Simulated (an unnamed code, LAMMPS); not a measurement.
# Settings and their price: liquid 56SiO2-24Al2O3-8MgO-8ZnO-4BeO (mol %) at 2000 K (82 atoms)

Density of this cell: 2.66 g/cm³. The cell holds 82 atoms: 14 Si, 12 Al, 2 Mg, 2 Zn, 1 Be and 51 O. Its edges and angles: a = 10.248 Å, b = 10.248 Å, c = 10.248 Å, α = 90.0°, β = 90.0°, γ = 90.0°. 82 atoms (14 Si, 12 Al, 2 Mg, 2 Zn, 1 Be, 51 O) placed at random at 2.66 g/cm³, melted at 4000 K for 10 ps at fixed volume with the Morse and Coulomb pair potential with partial charges (Pedone, Malavasi, Menziani, Cormack and Segre, J. Phys. Chem. B 110, 11780 (2006)). Snapshot at the end of a hold of 10 ps at 2000 K and fixed volume.

Geometry: as in the input.

Reference run: Kohn-Sham DFT, PBE, PAW (set soft_2), plane waves (unnamed code), cutoff 420 eV, Γ point, gaussian smearing of 0.025 eV.

* r.m.s. force component: 3.306 eV/Å
* pressure: 6.239 GPa
* gap (highest filled to lowest empty level): 0.5905 eV
* SCF cycles: 11
* time: 18 s on 4 threads of Arm Neoverse V1, shared host

Q: Estimate how much each variant changes the results, and its time and memory.
- JTH PAW set (1380 eV)
- cutoff 300 eV
- cutoff 500 eV
- accuracy low
- functional PBEsol
- k-mesh 2×2×2
- basis.ecutwfc = "33.1 Ry", scf.occupations.method = "tetrahedron_uncorrected" and scf.occupations.width removed

Each row is set against the plane-wave reference (Kohn-Sham DFT, PBE, PAW (set soft_2), plane waves; r.m.s. force component 3.31 eV/Å). Energies are set beside the reference only for runs with its functional, potentials and electron count. The program adds a Pulay correction for the finite basis to its stress, so pressure follows the cutoff otherwise than in a code without one. Times are for 4 threads of Arm Neoverse V1, shared host. The reference's time includes grids, which some other runs skip.

| run | Δ force, r.m.s. (meV/Å) | share of r.m.s. force (%) | Δ energy (meV/atom) | Δ pressure (GPa) | Δ gap (eV) | cycles | time | host memory (GiB) |
| --- | --- | --- | --- | --- | --- | --- | --- | --- |
| reference | - | - | - | - | - | 11 | 18 s | 1.3 |
| JTH PAW set (1380 eV) | 156 | 4.71 | - | -0.639 | -2.0e-4 | 13 | 2.1 min | 7.4 |
| cutoff 300 eV | 52.8 | 1.60 | 274 | 0.0721 | -0.0065 | 11 | 11 s | 0.94 |
| cutoff 500 eV | 0.99 | 0.0299 | -3.19 | 0.0165 | 8.0e-4 | 11 | 21 s | 1.6 |
| accuracy low | 0 | 0 | 0 | 0 | 0 | 11 | 16 s | 1.3 |
| functional PBEsol | 63.2 | 1.91 | - | -2.92 | -0.0112 | 11 | 16 s | 1.3 |
| k-mesh 2×2×2 | 15.4 | 0.464 | -2.45 | 0.0269 | 0.053 | 11 | 2.4 min | 6.2 |
| basis.ecutwfc = "33.1 Ry", scf.occupations.method = "tetrahedron_uncorrected" and scf.occupations.width removed | 0.826 | 0.025 | -2.67 | 0.0145 | 4.0e-4 | 11 | 18 s | 1.4 |

Accuracy low had no effect here: forces stay within 0.002 meV/Å and the energy within 0.002 meV/atom. Among the changes of functional, dispersion, potentials or spin set against this reference, JTH PAW set (1380 eV) moves the forces most, by 156 meV/Å r.m.s. (4.7 %). Among numerical settings that move the forces the force difference runs from 0.83 meV/Å (basis.ecutwfc = "33.1 Ry", scf.occupations.method = "tetrahedron_uncorrected" and scf.occupations.width removed) to 53 meV/Å (cutoff 300 eV). 

[Hosts, paths, dates, database ids (printed as entryN), source tags and the programs' standing remarks are cut or masked in the printed files.]
